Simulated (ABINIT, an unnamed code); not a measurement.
## A GW chain in ABINIT: AgBr (Bromargyrite)

Aim: the G0W0 gap of AgBr (Bromargyrite) on PBE, step by step.

Method: PBE and many-body steps on it, plane waves, in ABINIT 10.8.3.

## 1. Starting point

Symmetry: Fm-3m, No. 225, cubic system. Conventional cell: a = 5.774 Å, b = 5.774 Å, c = 5.774 Å, α = 90.00°, β = 90.00°, γ = 90.00°. Nearest to Ag lie 6 Br at 2.89 Å. Br has 6 Ag at 2.89 Å nearest. Farther neighbours and most contacts between anions are not listed.

The cell and positions come from the Crystallography Open Database and are kept as given unless a step says otherwise.

## 2. Ground state

This step: ABINIT 10.8.3; DFT, PBE, plane waves, norm-conserving pseudopotentials.

The ground-state density comes first.

run.abi

```
acell 3*1.0 Angstrom
rprim 
  0.000000000000 2.887250000000 2.887250000000
  2.887250000000 0.000000000000 2.887250000000
  2.887250000000 2.887250000000 0.000000000000
ntypat 2
znucl 47 35
natom 2
typat 1 2
xred 
  0.000000000000 0.000000000000 0.000000000000
  0.500000000000 0.500000000000 0.500000000000
pp_dirpath "pseudos"
pseudos "Ag.upf, Br.upf"
ecut 37
ngkpt 6 6 6
nshiftk 1
shiftk 0 0 0
kptopt 1
chksymbreak 0
nband 18
occopt 1
tolvrs 1e-10
nstep 60
prtwf 0
optforces 0
optstress 0
indata_prefix "in"
outdata_prefix "out"
tmpdata_prefix "tmp"
```

Command:

```bash
$ OMP_NUM_THREADS=1 mpirun -n 8 abinit run.abi > log
```

Numbers of over 12 decimals in the logs are rounded to 6 here.

The program printed:

```text
.Version 10.8.3 of ABINIT. v10.8.2 released Aug 2026.

 Symmetries : space group Fm -3 m (#225); Bravais cF (face-center cubic)
================================================================================
 Values of the parameters that define the memory need of the present run
     intxc =       0    ionmov =       0      iscf =       7    lmnmax =       6
     lnmax =       6     mgfft =      45  mpssoang =       3    mqgrid =    3001
     natom =       2  nloc_mem =       1    nspden =       1   nspinor =       1
    nsppol =       1      nsym =      48    n1xccc =    2501    ntypat =       2
    occopt =       1   xclevel =       2
-    mband =          18        mffmem =           1         mkmem =           2
       mpw =        3515          nfft =       91125          nkpt =          16
================================================================================
  Rough estimation (10% accuracy) of disk space for files :
================================================================================

--------------------------------------------------------------------------------
------------- Echo of variables that govern the present computation ------------
--------------------------------------------------------------------------------
 -outvars: echo values of preprocessed input variables --------
            acell      1.8897261259E+00  1.8897261259E+00  1.8897261259E+00 Bohr

      chksymbreak           0
             ecut      3.70000000E+01 Hartree
-          fftalg         312

              ixc     -101130
              kpt      0.00000000E+00  0.00000000E+00  0.00000000E+00
                       1.66666667E-01  0.00000000E+00  0.00000000E+00
                       3.33333333E-01  0.00000000E+00  0.00000000E+00
                       5.00000000E-01  0.00000000E+00  0.00000000E+00
                       1.66666667E-01  1.66666667E-01  0.00000000E+00
                       3.33333333E-01  1.66666667E-01  0.00000000E+00
                       5.00000000E-01  1.66666667E-01  0.00000000E+00
                      -3.33333333E-01  1.66666667E-01  0.00000000E+00
                      -1.66666667E-01  1.66666667E-01  0.00000000E+00
   [... 5 further rows ...]
                      -3.33333333E-01  3.33333333E-01  1.66666667E-01
                      -3.33333333E-01  5.00000000E-01  1.66666667E-01
         kptrlatt        6    0    0      0    6    0      0    0    6
          kptrlen      4.62966435E+01
P           mkmem           2
            natom           2
            nband          18
            ngfft          45      45      45
             nkpt          16
            nstep          60
             nsym          48
           ntypat           2
              occ      2.000000  2.000000  2.000000  2.000000  2.000000  2.000000
                       2.000000  2.000000  2.000000  2.000000  2.000000  2.000000
                       2.000000  0.000000  0.000000  0.000000  0.000000  0.000000
        optforces           0
        optstress           0
            prtwf           0
            rprim      0.0000000000E+00  2.8872500000E+00  2.8872500000E+00
[...]
spgroup         225

           tolvrs      1.00000000E-10

             xred      0.0000000000E+00  0.0000000000E+00  0.0000000000E+00
[...]
znucl       47.00000   35.00000

================================================================================

 chkinp: Checking input parameters for consistency.

================================================================================
== DATASET  1 ==================================================================
-   mpi_nproc: 8, omp_nthreads: 1 (-1 if OMP is not activated)

--- !DatasetInfo
iteration_state: {dtset: 1, }
dimensions: {natom: 2, nkpt: 16, mband: 18, nsppol: 1, nspinor: 1, nspden: 1, mpw: 3515, }
cutoff_energies: {ecut:  37.0, pawecutdg:  -1.0, }
electrons: {nelect:   2.60000000E+01, charge:   0.00000000E+00, occopt:   1.00000000E+00, tsmear:   1.00000000E-02, }

 Real(R)+Recip(G) space primitive vectors, cartesian coordinates (Bohr,Bohr^-1):
 R(1)=  0.0000000  5.4561118  5.4561118  G(1)= -0.0916404  0.0916404  0.0916404
 R(2)=  5.4561118  0.0000000  5.4561118  G(2)=  0.0916404 -0.0916404  0.0916404
 R(3)=  5.4561118  5.4561118  0.0000000  G(3)=  0.0916404  0.0916404 -0.0916404
 Unit cell volume ucvol=  3.2484768E+02 bohr^3
 Angles (23,13,12)=  6.00000000E+01  6.00000000E+01  6.00000000E+01 degrees

 getcut: wavevector=  0.0000  0.0000  0.0000  ngfft=  45  45  45
         ecut(hartree)=     37.000   => boxcut(ratio)=   2.08252

--- Pseudopotential description ------------------------------------------------
- Ag Generated using ONCVPSP code by D. R. Hamann
- 47.00000  19.00000  171031                  znucl, zion, pspdat
12 -101130 2 -1 1538                          pspcod,pspxc,lmax,lloc,mmax
     nproj     2     2     2
  pspatm : epsatm=   27.55768671
         --- l  ekb(1:nproj) -->
[...]
pspatm: atomic psp has been read  and splines computed

- Br Generated using ONCVPSP code by D. R. Hamann
- 35.00000   7.00000  171031                  znucl, zion, pspdat
12 -101130 2 -1 1098                          pspcod,pspxc,lmax,lloc,mmax
     nproj     2     2     2
  pspatm : epsatm=   11.64859065
         --- l  ekb(1:nproj) -->
[...]
2    2.589748    0.385882
 pspatm: atomic psp has been read  and splines computed

   1.01936321E+03                                ecore*ucvol(ha*bohr**3)
--------------------------------------------------------------------------------

_setup2: Arith. and geom. avg. npw (full set) are    3492.727    3492.710

================================================================================

--- !BeginCycle
iteration_state: {dtset: 1, }
solver: {iscf: 7, nstep: 60, nline: 4, wfoptalg: 0, }
tolerances: {tolvrs: 1.00E-10, }

     iter   Etot(hartree)      deltaE(h)  residm     vres2
 ETOT  1  -170.55367081920    -1.706E+02 2.277E-01 8.928E+01
 ETOT  2  -170.77179972359    -2.181E-01 5.234E-02 2.577E+01
 ETOT  3  -170.77456752245    -2.768E-03 9.878E-03 8.805E-01
 ETOT  4  -170.77474853044    -1.810E-04 2.697E-04 1.035E-01
 ETOT  5  -170.77475412196    -5.592E-06 2.135E-04 3.543E-03
 ETOT  6  -170.77475429011    -1.681E-07 1.401E-04 5.676E-04
 ETOT  7  -170.77475433908    -4.897E-08 1.123E-04 8.952E-07
 ETOT  8  -170.77475433915    -7.617E-11 6.452E-05 1.690E-08
 ETOT  9  -170.77475433914     1.262E-11 5.126E-05 9.343E-11

 At SCF step    9       vres2   =  9.34E-11 < tolvrs=  1.00E-10 =>converged.

--- !ResultsGS
iteration_state: {dtset: 1, }
comment   : Summary of ground state results
lattice_vectors:
- [  0.0000000,   5.4561118,   5.4561118, ]
- [  5.4561118,   0.0000000,   5.4561118, ]
- [  5.4561118,   5.4561118,   0.0000000, ]
lattice_lengths: [   7.71611,    7.71611,    7.71611, ]
lattice_angles: [ 60.000,  60.000,  60.000, ] # degrees, (23, 13, 12)
lattice_volume:   3.2484768E+02
convergence: {deltae:  1.262E-11, res2:  9.343E-11, residm:  5.126E-05, diffor:  0.000E+00, }
etotal    :  -1.70774754E+02
entropy   :   0.00000000E+00
fermie    :   1.71325998E-01
cartesian_stress_tensor: null
pressure_GPa: null
xred      :
- [  0.0000E+00,   0.0000E+00,   0.0000E+00, Ag]
- [  5.0000E-01,   5.0000E-01,   5.0000E-01, Br]
cartesian_forces: null
force_length_stats: {min: null, max: null, mean: null, }

 Integrated electronic density in atomic spheres:
 ------------------------------------------------
 Atom  Sphere_radius  Integrated_density
    1        2.00000         16.40320830
    2        2.00000          4.19234767
================================================================================

 ----iterations are completed or convergence reached----

 Mean square residual over all n,k,spin=   17.826E-08; max=  51.263E-06
 reduced coordinates (array xred) for    2 atoms
       0.000000000000      0.000000000000      0.000000000000
       0.500000000000      0.500000000000      0.500000000000
 rms dE/dt=  0.0000E+00; max dE/dt=  0.0000E+00; dE/dt below (all hartree)
    1       0.000000000000      0.000000000000      0.000000000000
    2       0.000000000000      0.000000000000      0.000000000000

 cartesian coordinates (angstrom) at end:
    1      0.000000     0.000000     0.000000
    2      2.887250     2.887250     2.887250
 length scales=  1.889726125908  1.889726125908  1.889726125908 bohr
              =  1.000000000000  1.000000000000  1.000000000000 angstroms
 prteigrs : about to open file out_EIG
 Fermi (or HOMO) energy (hartree) =   0.17133   Average Vxc (hartree)=  -0.36970
 Eigenvalues (hartree) for nkpt=  16  k points:
 kpt#   1, nband= 18, wtk=  0.00463, kpt=  0.0000  0.0000  0.0000 (reduced coord)
  -3.13926   -1.79869   -1.79869   -1.79869   -0.37877    0.07132    0.07132    0.07132
   0.07133    0.07133    0.10269    0.10269    0.10269    0.19618    0.53633    0.53633
   0.53633    0.58355
 prteigrs : prtvol=0 or 1, do not print more k-points.

--- !EnergyTerms
iteration_state     : {dtset: 1, }
comment             : Components of total free energy in Hartree
kinetic             :  5.76890731150913E+01
hartree             :  5.25853306808621E+01
xc                  : -2.83645811271827E+01
Ewald energy        : -9.94143125350049E+01
psp_core            :  3.13797289705744E+00
local_psp           : -1.56571385305270E+02
non_local_psp       :  1.63147935305957E-01
total_energy        : -1.70774754339141E+02
total_energy_eV     : -4.64701780138489E+03
band_energy         : -1.66197525756750E+01

== END DATASET(S) ==============================================================
================================================================================

 -outvars: echo values of variables after computation  --------
           etotal     -1.7077475434E+02
            nband          18
             nkpt          16
          spgroup         225
 [... the other variables as echoed above ...]

 Calculation completed.
```

It took 6.1 s on 8 MPI ranks of Arm Neoverse V2, shared host; peak memory 0.61 GiB.

Numbers from this step:

```
total energy               : -4647.0178 eV
gap                        : 0.6762 eV
k of the valence top       : 0.5, 0, 0
k of the conduction bottom : 0, 0, 0
least direct gap           : 2.544 eV
```

The gap is indirect, with the least direct gap 1.87 eV higher.

## 3. Bands along the symmetry lines

The cheap functional maps the bands first; the places of the edges decide which points the dearer methods must see.

run.abi

```
acell 3*1.0 Angstrom
rprim 
  0.000000000000 2.887250000000 2.887250000000
  2.887250000000 0.000000000000 2.887250000000
  2.887250000000 2.887250000000 0.000000000000
ntypat 2
znucl 47 35
natom 2
typat 1 2
xred 
  0.000000000000 0.000000000000 0.000000000000
  0.500000000000 0.500000000000 0.500000000000
pp_dirpath "pseudos"
pseudos "Ag.upf, Br.upf"
ecut 37
iscf -2
irdden 1
kptopt 0
nkpt 50
kpt 
  0.00000000 0.00000000 0.00000000
  0.06250000 0.00000000 0.06250000
  0.12500000 0.00000000 0.12500000
  0.18750000 0.00000000 0.18750000
  0.25000000 0.00000000 0.25000000
  0.31250000 0.00000000 0.31250000
  0.37500000 0.00000000 0.37500000
  0.43750000 0.00000000 0.43750000
  0.50000000 0.00000000 0.50000000
  0.51562500 0.03125000 0.51562500
  0.53125000 0.06250000 0.53125000
  0.54687500 0.09375000 0.54687500
  0.56250000 0.12500000 0.56250000
  0.57812500 0.15625000 0.57812500
  0.59375000 0.18750000 0.59375000
  0.60937500 0.21875000 0.60937500
  0.62500000 0.25000000 0.62500000
  0.37500000 0.37500000 0.75000000
  0.32812500 0.32812500 0.65625000
  0.28125000 0.28125000 0.56250000
  0.23437500 0.23437500 0.46875000
  0.18750000 0.18750000 0.37500000
  0.14062500 0.14062500 0.28125000
  0.09375000 0.09375000 0.18750000
  0.04687500 0.04687500 0.09375000
  0.00000000 0.00000000 0.00000000
  0.06250000 0.06250000 0.06250000
  0.12500000 0.12500000 0.12500000
  0.18750000 0.18750000 0.18750000
  0.25000000 0.25000000 0.25000000
  0.31250000 0.31250000 0.31250000
  0.37500000 0.37500000 0.37500000
  0.43750000 0.43750000 0.43750000
  0.50000000 0.50000000 0.50000000
  0.50000000 0.46875000 0.53125000
  0.50000000 0.43750000 0.56250000
  0.50000000 0.40625000 0.59375000
  0.50000000 0.37500000 0.62500000
  0.50000000 0.34375000 0.65625000
  0.50000000 0.31250000 0.68750000
  0.50000000 0.28125000 0.71875000
  0.50000000 0.25000000 0.75000000
  0.50000000 0.21875000 0.71875000
  0.50000000 0.18750000 0.68750000
  0.50000000 0.15625000 0.65625000
  0.50000000 0.12500000 0.62500000
  0.50000000 0.09375000 0.59375000
  0.50000000 0.06250000 0.56250000
  0.50000000 0.03125000 0.53125000
  0.50000000 0.00000000 0.50000000
istwfk *1
nband 20
nbdbuf 2
tolwfr 1e-08
nstep 40
prtwf 0
prtvol 0
indata_prefix "in"
outdata_prefix "out"
tmpdata_prefix "tmp"
```

The program printed:

```text
.Version 10.8.3 of ABINIT. v10.8.2 released Aug 2026.

 Symmetries : space group Fm -3 m (#225); Bravais cF (face-center cubic)
[... echo of the input left out ...]
== DATASET  1 ==================================================================
-   mpi_nproc: 8, omp_nthreads: 1 (-1 if OMP is not activated)

--- !DatasetInfo
iteration_state: {dtset: 1, }
dimensions: {natom: 2, nkpt: 50, mband: 20, nsppol: 1, nspinor: 1, nspden: 1, mpw: 3523, }
cutoff_energies: {ecut:  37.0, pawecutdg:  -1.0, }
electrons: {nelect:   2.60000000E+01, charge:   0.00000000E+00, occopt:   1.00000000E+00, tsmear:   1.00000000E-02, }

 Real(R)+Recip(G) space primitive vectors, cartesian coordinates (Bohr,Bohr^-1):
 R(1)=  0.0000000  5.4561118  5.4561118  G(1)= -0.0916404  0.0916404  0.0916404
 R(2)=  5.4561118  0.0000000  5.4561118  G(2)=  0.0916404 -0.0916404  0.0916404
 R(3)=  5.4561118  5.4561118  0.0000000  G(3)=  0.0916404  0.0916404 -0.0916404
 Unit cell volume ucvol=  3.2484768E+02 bohr^3
 Angles (23,13,12)=  6.00000000E+01  6.00000000E+01  6.00000000E+01 degrees

 getcut: wavevector=  0.0000  0.0000  0.0000  ngfft=  45  45  45
         ecut(hartree)=     37.000   => boxcut(ratio)=   2.08252

--- Pseudopotential description ------------------------------------------------
- Ag Generated using ONCVPSP code by D. R. Hamann
- 47.00000  19.00000  171031                  znucl, zion, pspdat
12 -101130 2 -1 1538                          pspcod,pspxc,lmax,lloc,mmax
     nproj     2     2     2
  pspatm : epsatm=   27.55768671
         --- l  ekb(1:nproj) -->
             0    9.557566   -0.414742
             1    3.443234   -0.133519
             2   -1.597169   -0.391124
 pspatm: atomic psp has been read  and splines computed

- Br Generated using ONCVPSP code by D. R. Hamann
- 35.00000   7.00000  171031                  znucl, zion, pspdat
12 -101130 2 -1 1098                          pspcod,pspxc,lmax,lloc,mmax
     nproj     2     2     2
  pspatm : epsatm=   11.64859065
         --- l  ekb(1:nproj) -->
[...]
pspatm: atomic psp has been read  and splines computed

--------------------------------------------------------------------------------

================================================================================
 prteigrs : about to open file out_EIG
 Non-SCF case, kpt    1 (  0.00000  0.00000  0.00000), residuals and eigenvalues=
  2.55E-09  1.16E-09  1.69E-09  6.89E-09  1.71E-09  2.91E-09  9.78E-09  9.93E-09
  5.41E-09  7.74E-09  4.62E-09  8.12E-09  6.66E-09  7.12E-10  4.94E-09  7.58E-09
  2.75E-09  7.04E-09  8.50E-09  2.22E-09
 -3.1393E+00 -1.7987E+00 -1.7987E+00 -1.7987E+00 -3.7877E-01  7.1318E-02
  7.1318E-02  7.1318E-02  7.1331E-02  7.1331E-02  1.0269E-01  1.0269E-01
  1.0269E-01  1.9618E-01  5.3632E-01  5.3632E-01  5.3632E-01  5.8355E-01
  6.0253E-01  6.0253E-01
 Non-SCF case, kpt    2 (  0.06250  0.00000  0.06250), residuals and eigenvalues=
[...]
6.0453E-01  6.1555E-01
 Non-SCF case, kpt    3 (  0.12500  0.00000  0.12500), residuals and eigenvalues=
[...]
7.86E-09  6.35E-09  4.00E-06  4.30E-05
[...]
6.4412E-01  6.4481E-01
[...]
Non-SCF case, kpt   49 (  0.50000  0.03125  0.53125), residuals and eigenvalues=
[...]
7.1649E-01  7.2088E-01
 Non-SCF case, kpt   50 (  0.50000  0.00000  0.50000), residuals and eigenvalues=
[...]
6.1753E-02  7.0441E-02  7.0441E-02  7.6982E-02  8.5740E-02  8.5740E-02
  8.9025E-02  2.3161E-01  4.3198E-01  5.0194E-01  5.7441E-01  5.7441E-01
  7.1947E-01  7.1977E-01

--- !ResultsGS
iteration_state: {dtset: 1, }
comment   : Summary of ground state results
lattice_vectors:
- [  0.0000000,   5.4561118,   5.4561118, ]
- [  5.4561118,   0.0000000,   5.4561118, ]
- [  5.4561118,   5.4561118,   0.0000000, ]
lattice_lengths: [   7.71611,    7.71611,    7.71611, ]
lattice_angles: [ 60.000,  60.000,  60.000, ] # degrees, (23, 13, 12)
lattice_volume:   3.2484768E+02
convergence: {deltae:  0.000E+00, res2:  0.000E+00, residm:  9.983E-09, diffor:  0.000E+00, }
etotal    :  -1.70774754E+02
entropy   :   0.00000000E+00
fermie    :   1.71325998E-01
cartesian_stress_tensor: null
pressure_GPa: null
xred      :
- [  0.0000E+00,   0.0000E+00,   0.0000E+00, Ag]
- [  5.0000E-01,   5.0000E-01,   5.0000E-01, Br]
cartesian_forces: null
force_length_stats: {min: null, max: null, mean: null, }

 Integrated electronic density in atomic spheres:
 ------------------------------------------------
 Atom  Sphere_radius  Integrated_density
[...]
================================================================================

 ----iterations are completed or convergence reached----

 Mean square residual over all n,k,spin=   45.901E-10; max=  99.828E-10
 reduced coordinates (array xred) for    2 atoms
       0.000000000000      0.000000000000      0.000000000000
       0.500000000000      0.500000000000      0.500000000000

 cartesian coordinates (angstrom) at end:
[...]
length scales=  1.889726125908  1.889726125908  1.889726125908 bohr
              =  1.000000000000  1.000000000000  1.000000000000 angstroms
 prteigrs : about to open file out_EIG
 Eigenvalues (hartree) for nkpt=  50  k points:
 kpt#   1, nband= 20, wtk=  1.00000, kpt=  0.0000  0.0000  0.0000 (reduced coord)
[...]
kpt#   2, nband= 20, wtk=  1.00000, kpt=  0.0625  0.0000  0.0625 (reduced coord)
[...]
kpt#   3, nband= 20, wtk=  1.00000, kpt=  0.1250  0.0000  0.1250 (reduced coord)
[...]
kpt#  49, nband= 20, wtk=  1.00000, kpt=  0.5000  0.0313  0.5313 (reduced coord)
[...]
0.56817    0.57582    0.71649    0.72088
 kpt#  50, nband= 20, wtk=  1.00000, kpt=  0.5000  0.0000  0.5000 (reduced coord)
  -3.13926   -1.79875   -1.79872   -1.79872   -0.36207    0.01888    0.06175    0.07044
   0.07044    0.07698    0.08574    0.08574    0.08902    0.23161    0.43198    0.50194
   0.57441    0.57441    0.71947    0.71977

== END DATASET(S) ==============================================================
================================================================================

 -outvars: echo values of variables after computation  --------
            nband          20
             nkpt          50
          spgroup         225
 [... the other variables as echoed above ...]

 Calculation completed.
```

Run time: 8.9 s. Hardware: 8 MPI ranks; peak memory 0.54 GiB; 70 s of CPU time.

Numbers from this step:

```
gap                        : 0.6762 eV
k of the valence top       : 0.5, 0.5, 0.5
k of the conduction bottom : 0, 0, 0
least direct gap           : 2.544 eV
```

The gap is 0.676 eV, as in the run before at this level.

The electronic bands at the labelled points (eV, zero at the top of the highest filled band):

```
    point  band 10  band 11  band 12  band 13  band 14  band 15  band 16  band 17
        Γ    -2.72    -1.87    -1.87    -1.87     0.68     9.93     9.93     9.93
  halfway    -2.64    -1.81    -1.81    -1.60     3.25     6.69     7.86     9.48
        X    -2.57    -2.33    -2.33    -2.24     1.64     7.09     9.00    10.97
  halfway    -2.34    -2.28    -2.08    -1.93     2.05     7.09     8.75    10.34
        U    -2.38    -2.16    -1.97    -1.17     2.98     6.84     8.21     9.15
jump to K    -2.38    -2.16    -1.97    -1.17     2.98     6.84     8.21     9.15
  halfway    -2.49    -2.00    -1.74    -0.20     3.75     6.49     7.50     7.83
        Γ    -2.72    -1.87    -1.87    -1.87     0.68     9.93     9.93     9.93
  halfway    -2.58    -2.25    -0.74    -0.74     2.86     7.17     8.25     8.25
        L    -2.43    -2.10     0.00     0.00     3.79     6.49     6.81     6.81
  halfway    -2.42    -2.14    -1.17    -0.59     4.48     5.27     7.84     7.90
        W    -2.32    -2.23    -2.23    -1.48     3.76     7.15     7.68     7.68
  halfway    -2.33    -2.33    -2.27    -1.72     2.47     7.18     8.53     9.07
        X    -2.57    -2.33    -2.33    -2.24     1.64     7.09     9.00    10.97
```

(Continued in part 2 of 2.)

[Paths, hosts, dates, memory and timing lines, banners, echoed tables and standing remarks are left out of the program output.]

[Logs are printed without paths, hosts, clocks, repeated set-up lines and the standing remarks that a program may print on its own settings, such as how far it seeks lower states.]

[Runs of the session that timed out or met a known fault of the program may be left out.]

[Hosts, paths, dates, database ids (printed as entryN), source tags and the programs' standing remarks are cut or masked in the printed files.]

[G0W0 gaps are taken among the corrected bands and points alone; a level outside them can change the order at an edge.]

[Where the unnamed code stands beside ABINIT at settings called matched, ABINIT's density can come from a denser mesh and the files from another edition; pairs whose starting gaps differed by over 0.03 eV were left out, so agreement reads better than it is.]
